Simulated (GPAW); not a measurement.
# A resonance of the Sn K edge of SnSe (Fm-3m) against bond length

The cell was scaled uniformly, with the atoms at fixed fractional places, and the Sn K spectrum of atom 1 (6 Se at 3.01 Å (octahedral, site symmetry m-3m) at V × 1) was computed each time (GPAW, LDA, full core hole (charged cell), 8-atom cell with 6.0 Å between holes, 4×4×4 k points, dipole transitions, Gaussian full width 8.49 eV). One of the maxima over 12 eV that can be followed through the series is drawn at random; its energy counts from each run's own zero, the lowest empty level, and is refined by a parabola through three grid points.

| volume | nearest distance R (Å) | maximum (eV) |
| --- | --- | --- |
| V × 0.94 | 2.949 | 25.81 |
| V × 0.97 | 2.980 | ? |
| V × 1 | 3.010 | 24.82 |
| V × 1.03 | 3.040 | 24.35 |
| V × 1.06 | 3.069 | 23.88 |

**Question.** A scattering resonance should follow E = a + b/R². Fit this to the given rows and predict the maximum at V × 0.97.

With x = 1/R²: 0.11499, 0.11037, 0.10821 and 0.10617 Å⁻², mean 0.10994; the mean of E is 24.715 eV. Σ(x − x̄)(E − Ē) = 0.009354 and Σ(x − x̄)² = 4.289e-05, so b = 218.1 eV Å² and a = 24.715 − 218.1 × 0.10994 = 0.74 eV. The line passes the given rows within 0.01 eV. At R = 2.980 Å, x = 0.11261 and E = 25.30 eV. The run gives 25.31 eV: the interpolation misses by -0.01 eV, against a total move of 1.93 eV over the series. The offset a shouldn't be read as the rule's energy origin: the zero itself moves with volume. Over so small a range of R any smooth trend fits this form. The script folds with a Gaussian, whereas the core hole's own line is a Lorentzian, so the onset is too steep and the first peak too high. The holes are only 6.0 Å apart, so the shape is probably not converged with cell size; no larger cell was run here.

Measured cost of this study's runs, whether or not they are used above (GPAW, LDA, SnSe, cutoff 430 eV), all on 4 MPI ranks of Arm Neoverse N1, shared host:

| run | atoms | k-mesh | spectrum's k-mesh | empty bands | core hole | wall time |
| --- | --- | --- | --- | --- | --- | --- |
| SCF | 2 | 7×7×7 | – | – | – | 7.3 s |
| core-level spectrum | 8 | 3×3×3 | 4×4×4 | 132 | FCH | 81 s |
| core-level spectrum | 8 | 3×3×3 | 4×4×4 | 125 | FCH | 74 s |
| core-level spectrum | 8 | 3×3×3 | 4×4×4 | 129 | FCH | 78 s |
| core-level spectrum | 8 | 3×3×3 | 4×4×4 | 136 | FCH | 85 s |
| core-level spectrum | 8 | 3×3×3 | 4×4×4 | 140 | FCH | 88 s |

[Hosts, paths, dates, database ids (printed as entryN), source tags and the programs' standing remarks are cut or masked in the printed files.]

[Lists of maxima count a maximum above −3 eV only where it reaches 4 % of the highest in the window and stands out from its surroundings by 2 % of it (1.5 % where it reaches 55 %); shoulders and weaker maxima are passed over, and of the rest the first, up to two pre-edge ones and the few strongest are named.]
